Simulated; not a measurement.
# Fe2B: parallel and opposed starts, part 2 of 2

Aim: find out whether Fe2B carries moments, and which collinear order costs least.

Plane-wave spin-polarised DFT; first run at PBE; each input names its own settings.

So far, largest site moment (μB): step 2 (order 1, typed as ferro ++++) 1.94; step 3 (run 2 (antiferro q=(0,0,1/2) +−−++−−+)) 1.98; step 4 (run 3 (antiferro q=(1/2,1/2,1/2) +−+−+−+−)) 1.62; step 5 (run 4 (antiferro q=(0,0,1/2) +−+−+−+−)) 1.80.

The database entry behind the starting cell differs from later determinations by our own check (0.1 to 0.3 % short, probably kX units), so it need not match the best structure at ambient conditions.

## (6) Order 5, typed as antiferro q=(0,1/2,0) +−+−−+−+

Level of this step: PBE; plane-wave spin-polarised DFT, collinear, PAW, self-consistent single point; PAW set soft_1.

This order needs a doubled cell of 12 atoms.

This run holds the same structure in another cell (b 4.183 → 8.365 Å, c 8.365 → 4.183 Å).

input.yaml

```yaml
crystal:
  lattice:
    - [-2.5495, 2.5495, 2.12]
    - [5.099, -5.099, 4.24]
    - [2.5495, 2.5495, -2.12]
  atoms:
    - { symbol: Fe, position: [0.167, 0.3335, 0.834], spin: 2.8 }
    - { symbol: Fe, position: [0.167, 0.8335, 0.834], spin: -2.8 }
    - { symbol: Fe, position: [0.333, 0.0835, 0.5], spin: 2.8 }
    - { symbol: Fe, position: [0.333, 0.5835, 0.5], spin: -2.8 }
    - { symbol: Fe, position: [0.833, 0.1665, 0.166], spin: -2.8 }
    - { symbol: Fe, position: [0.833, 0.6665, 0.166], spin: 2.8 }
    - { symbol: Fe, position: [0.667, 0.4165, 0.5], spin: -2.8 }
    - { symbol: Fe, position: [0.667, 0.9165, 0.5], spin: 2.8 }
    - { symbol: B, position: [0.75, 0.375, 0.0] }
    - { symbol: B, position: [0.75, 0.875, 0.0] }
    - { symbol: B, position: [0.25, 0.125, 0.0] }
    - { symbol: B, position: [0.25, 0.625, 0.0] }
magnetization:
  spin_polarized: true
kpoints:
  mp_grid: { grid: [10, 5, 10] }
hamiltonian:
  xc: pbe
  pseudopotentials: { kind: paw, paw: { folder: soft_1 } }
scf:
  occupations: { method: fermi_dirac, width: 0.05 }
  lower_state_search: "off"
checkpoint:
  write: ground.run
  compress: false
  write_wavefunctions: false
  write_every: 100000
```

On the command line:

```bash
$ dft run input.yaml --threads 4 --pin off --max-ram 15360MiB --backend cpu --events-out ev --progress --plain --runs-dir out
```

Numbers of over 12 decimals in the logs are rounded to 6 here.

Log:

```text
Engine: dft, aarch64-unknown-linux-gnu
Pseudopotentials: kind: paw
Pseudopotential: Fe, paw, valence charge 16, recommended cutoff 420 eV (normal), soft_1/Fe.paw
Pseudopotential: B, paw, valence charge 3, recommended cutoff 420 eV (normal), soft_1/B.paw
Functional definition: PBE
  parameter kappa = 0.804
  parameter beta = 0.066725
  exchange = pbe_x(kappa = kappa, mu = beta*pi^2/3)
  correlation = pbe_c(beta = beta)
Crystal: 12 atoms, lattice volume = 110.239 Å³
Basis set: ecut = 420 eV, 2111 PW (Γ)
[...]
SCF iter  86: F=—  HF=-36470.388952 eV  |F-HF|=—  |Δ(HF+E_count)|=   3.15e-4  Δρ=1.68e-4 (↑1.68e-4 ↓1.68e-4)  dr2=1.80e-5  dr2_m=2.48e-5  M=0.000 μB ∫|m|=14.090 μB  ethr=4.15e-8  ⟨swp⟩=4.0  Hψ=93895  notcnv=0
SCF iter  87: F=—  HF=-36470.388962 eV  |F-HF|=—  |Δ(HF+E_count)|=   9.85e-6  Δρ=1.03e-5 (↑1.03e-5 ↓1.03e-5)  dr2=1.34e-7  dr2_m=8.53e-8  M=0.000 μB ∫|m|=14.084 μB  ethr=1.29e-8  ⟨swp⟩=3.0  Hψ=72326  notcnv=0
SCF iter  88: F=-36470.388962 eV  HF=-36470.388962 eV  |F-HF|=1.48e-9  |Δ(HF+E_count)|=   2.74e-8  Δρ=1.08e-6 (↑1.08e-6 ↓1.08e-6)  dr2=2.46e-9  dr2_m=8.10e-10  M=0.000 μB ∫|m|=14.084 μB  ethr=7.14e-11  ⟨swp⟩=2.0  Hψ=65036  notcnv=0
```

Run time: 21 min. Hardware: 4 threads of Arm Neoverse V1, shared host; peak memory 8.8 GiB.

Residual by cycle:

cycle, log10 residual and a bar from the least value:
```
        1        1.1 ##############################
        9       -2.7 ##################
       17       -2.0 #####################
       25       -3.3 ################
       33       -1.1 #######################
       41       -2.4 ###################
       48       -2.6 ###################
       56       -3.5 ################
       64       -3.0 #################
       72       -2.4 ###################
       80       -1.9 #####################
       88       -8.6
```

The run was cut off at its time limit.

After 88 cycles the residual stands at 2.5e-9.

## (7) Order 6, typed as antiferro +−+−

input.yaml, the sections that differ from step 6:

```yaml
crystal:
  lattice:
    - [-2.5495, 2.5495, 2.12]
    - [2.5495, -2.5495, 2.12]
    - [2.5495, 2.5495, -2.12]
  atoms:
    - { symbol: Fe, position: [0.167, 0.667, 0.834], spin: 2.8 }
    - { symbol: Fe, position: [0.333, 0.167, 0.5], spin: -2.8 }
    - { symbol: Fe, position: [0.833, 0.333, 0.166], spin: 2.8 }
    - { symbol: Fe, position: [0.667, 0.833, 0.5], spin: -2.8 }
    - { symbol: B, position: [0.75, 0.75, 0.0] }
    - { symbol: B, position: [0.25, 0.25, 0.0] }
kpoints:
  mp_grid: { grid: [10, 10, 10] }
# magnetization, hamiltonian, scf, checkpoint: as in step 6
```

Log:

```text
[...]
Crystal: 6 atoms, lattice volume = 55.120 Å³
Basis set: ecut = 420 eV, 1039 PW (Γ)
Bands: 49, of which v1, the nominal top of the filled ones, is band 35 counted from 1 (34 counted from 0)
Symmetry: 8 space group operations
[...]
k-points: 171 of 1000
[...]
Starting moments: Σ|m| = 11.2 μB on 4 of 6 sites
[...]
Per-site moments (μB) at R_I (Å): [(1.573743, 0.897299), (-1.573745, 0.897299), (1.573743, 0.897299), (-1.573745, 0.897299), (1.3968690312561217e-7, 0.874500), (1.396869031760409e-7, 0.874500)]
Free energy (F): -18235.035608 eV
[...]
Internal energy: -18234.981055 eV  (E = F + TS)
E sigma→0 (E₀):  -18235.008331 eV
Entropy (-TS):   -0.054553 eV (-9.092 meV/atom)
Fermi energy:    18.271976 eV
[...]
[key lines of the parts left out:]
SCF converged after 19 iterations
Magnetization: -0.0000 μB (35.0000 up, 35.0000 down)
```

It took 23 s on 4 threads; peak memory 0.83 GiB.

The run ends antiferromagnetic, with moments up to 1.57 μB, 103 meV an atom above the first run in free energy.

## (8) The states side by side

Lowest of the starts tried; no proof of the ground state; «order kept» is no where a typed moment turned over or fell under 0.15 μB. Ranking, by row:

```csv
typed order,final state,order kept,energy over the lowest (meV an atom),energy (meV a magnetic atom),largest moment (μB),net moment (μB a cell),atoms
ferro ++++,ferromagnetic,yes,0,0,1.941,7.569,6
"antiferro q=(0,0,1/2) +-+-+-+-",antiferromagnetic,yes,69.94,104.9,1.802,0,12
"antiferro q=(0,0,1/2) +--++--+",antiferromagnetic,no,74.8,112.2,1.977,0,12
"antiferro q=(1/2,1/2,1/2) +-+-+-+-",antiferromagnetic,yes,90.48,135.7,1.622,0,12
antiferro +-+-,antiferromagnetic,yes,103.4,155.1,1.574,0,6
```

## (9) Check by the couplings

Couplings from a run on the lowest state (constrained moments), the nearest shells, then any above a tenth of the largest J:

```csv
pair,distance (Å),mean J (meV),range within the shell (meV)
Fe–Fe,2.41,27.5,0
Fe–Fe,2.43,39.3,0
Fe–Fe,2.69,20.0,0
Fe–Fe,2.72,6.20,0
Fe–Fe,3.80,-9.99,0
Fe–Fe,4.00,0.214,0
Fe–Fe,4.18,0.811,6.2
Fe–Fe,4.24,2.99,0
Fe–Fe,4.80,12.1,0
```

With E = −Σ J e·e over ordered pairs, summed pair by pair out to 6.58 Å, the orders cost (meV a magnetic atom):

```csv
typed order,self-consistent,from the couplings
ferro ++++,0.0,0.0
"antiferro q=(0,0,1/2) +-+-+-+-",104.9,74.9
"antiferro q=(1/2,1/2,1/2) +-+-+-+-",135.7,128.7
antiferro +-+-,155.1,159.0
```

## (10) Results

| Item | Value |
| --- | --- |
| lowest state found | ferromagnetic (typed ferro ++++) |
| largest site moment in that state | 1.94 μB |
| net moment a cell in that state | 7.57 μB |
| next state | antiferromagnetic, 105 meV a magnetic atom higher |

In words: Of the runs that finished, the ferromagnetic state from the start «ferro ++++» lies lowest, with moments up to 1.94 μB, 105 meV a magnetic atom below the next, an antiferromagnetic state. 1 of 5 starts lost or turned typed moments, so their energies belong to the state reached, not the one typed. The couplings rank the orders as the self-consistent runs do; the largest miss is 30.0 meV, on an order at 105 meV. Not in the ranking, since the run did not finish: «antiferro q=(0,1/2,0) +−+−−+−+».

**Limits.** Only free energies at a smearing of 0.05 eV are compared; with states at the Fermi level the differences shift at zero width. Only 5 distinct collinear end states were compared; further patterns, canted and longer-period orders are not in the ranking. Computed site moments are spin alone, inside a sphere; measured ones hold the orbital part as well. The cell is a database entry; whether it is the phase that this substance takes at low temperature was not checked, so the results belong to this structure alone. The program's own search for lower states was off in the run that this rests on.

Comparison with the measured values:

```
        quantity  measured            PBE
moment (Fe) (μB)       1.9  1.94 (+2.2 %)
```

Measured values from arxiv:2104.13724 (2021).

**Verdict.** The moment is off by +2.2 %. No cell relaxation is part of this session.

[Logs and program files are shortened in this print: banners, set-up blocks, solver, clock and traceback lines can be left out without a mark of their own.]

[Logs are printed without paths, hosts, clocks, repeated set-up lines and the standing remarks that a program may print on its own settings, such as how far it seeks lower states.]

[Hosts, paths, dates, database ids (printed as entryN), source tags and the programs' standing remarks are cut or masked in the printed files.]

[Where a cell is said to come from a database of computed structures, the database is the Materials Project.]
